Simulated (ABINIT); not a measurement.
Related calculations, starting from MoSe2 (P6_3/mmc).

The database entry behind the starting cell has ideal inner coordinates that were not refined, so it need not match the best structure at ambient conditions.

Symmetry: P6_3/mmc, No. 194, hexagonal system. The conventional cell has a = 3.288 Å, b = 3.288 Å, c = 12.900 Å, α = 90.00°, β = 90.00°, γ = 120.00°. Nearest to Mo lie 6 Se at 2.49 Å. Nearest to Se lie 3 Mo at 2.49 Å. Farther neighbours and most contacts between anions are not listed.

```xyz
6
Lattice="3.2880 0.0000 0.0000 -1.6440 2.8475 0.0000 0.0000 0.0000 12.9000" Properties=species:S:1:pos:R:3 pbc="T T T"
Mo    0.0000    1.8983    3.2250
Mo    1.6440    0.9492    9.6750
Se    0.0000    1.8983    8.0625
Se    1.6440    0.9492    1.6125
Se    0.0000    1.8983   11.2875
Se    1.6440    0.9492    4.8375
```

The cell and positions come from the Crystallography Open Database and are kept as given unless a step says otherwise.

Binding of the lowest exciton below the direct gap on several meshes. The term is the screened Coulomb energy of one cell of the mesh. Program: ABINIT 10.8.3.

```tsv
run	mesh cell's Coulomb term (eV)	binding (eV)
12×12×4	0.05341	0.054
6×6×2	0.1068	0.106
3×3×1	0.2136	0.249
```

**Question.** Fit the values against the mesh cell's Coulomb term by a straight line and predict the withheld run, 9×9×2 (mesh cell's Coulomb term = 0.08151). How good is the prediction?

Least squares: the means are x = 0.1246 and y = 0.136 eV; Σ(x − x̄)(y − ȳ) = 0.0164 and Σ(x − x̄)² = 0.01331, so the slope is 1.232.

binding: -0.017 +1.2317 x eV, with an r.m.s. residual of 0.006 eV. It predicts 0.083 eV; the run gave 0.083 eV, a miss of +0.000 eV, 0 % of the range of the series. The prediction is good.

The binding follows the mesh's own term while the mesh is too coarse to resolve the exciton, and levels off only beyond that, so no converged binding can be read from this line.

Limits: not at the basis limit; no spin-orbit coupling; coarse k mesh.

Measured cost of this study's runs, whether or not they are used above (ABINIT, PBE, MoSe2, 6 atoms, cutoff 48 Ha), on shared hosts:

| run | k-mesh | bands | empty bands | screening cutoff | hardware | wall time |
| --- | --- | --- | --- | --- | --- | --- |
| SCF | 6×6×2 | – | – | – | 8 MPI ranks of Arm Neoverse V1 | 2.1 min |
| states at fixed density | 3×3×1 | 225 | – | – | 3 MPI ranks × 2 threads of Arm Neoverse V1 | 1.7 min |
| BSE | 3×3×1 | 64 | 2 | 3 Ha | 8 MPI ranks of Arm Neoverse V1 | 5.9 s |
| states at fixed density | 6×6×2 | 76 | – | – | 8 MPI ranks of Arm Neoverse V1 | 69 s |
| BSE | 6×6×2 | 64 | 2 | 3 Ha | 8 MPI ranks of Arm Neoverse V1 | 15 s |
| states at fixed density | 9×9×2 | 76 | – | – | 8 MPI ranks of Arm Neoverse V1 | 93 s |
| BSE | 9×9×2 | 64 | 2 | 3 Ha | 8 MPI ranks of Arm Neoverse V1 | 32 s |
| states at fixed density | 12×12×4 | 76 | – | – | 8 MPI ranks of Arm Neoverse V1 | 3.9 min |
| BSE | 12×12×4 | 64 | 2 | 3 Ha | 8 MPI ranks of Arm Neoverse V1 | 4.4 min |

Each time is that of one step. Some steps read the files of earlier runs, which need not all be listed here.

[Paths, hosts, dates, memory and timing lines, banners, echoed tables and standing remarks are left out of the program output.]

[Logs are printed without paths, hosts, clocks, repeated set-up lines and the standing remarks that a program may print on its own settings, such as how far it seeks lower states.]

[Runs of the session that timed out or met a known fault of the program may be left out.]

[Hosts, paths, dates, database ids (printed as entryN), source tags and the programs' standing remarks are cut or masked in the printed files.]

[G0W0 gaps are taken among the corrected bands and points alone; a level outside them can change the order at an edge.]

[Where the unnamed code stands beside ABINIT at settings called matched, ABINIT's density can come from a denser mesh and the files from another edition; pairs whose starting gaps differed by over 0.03 eV were left out, so agreement reads better than it is.]
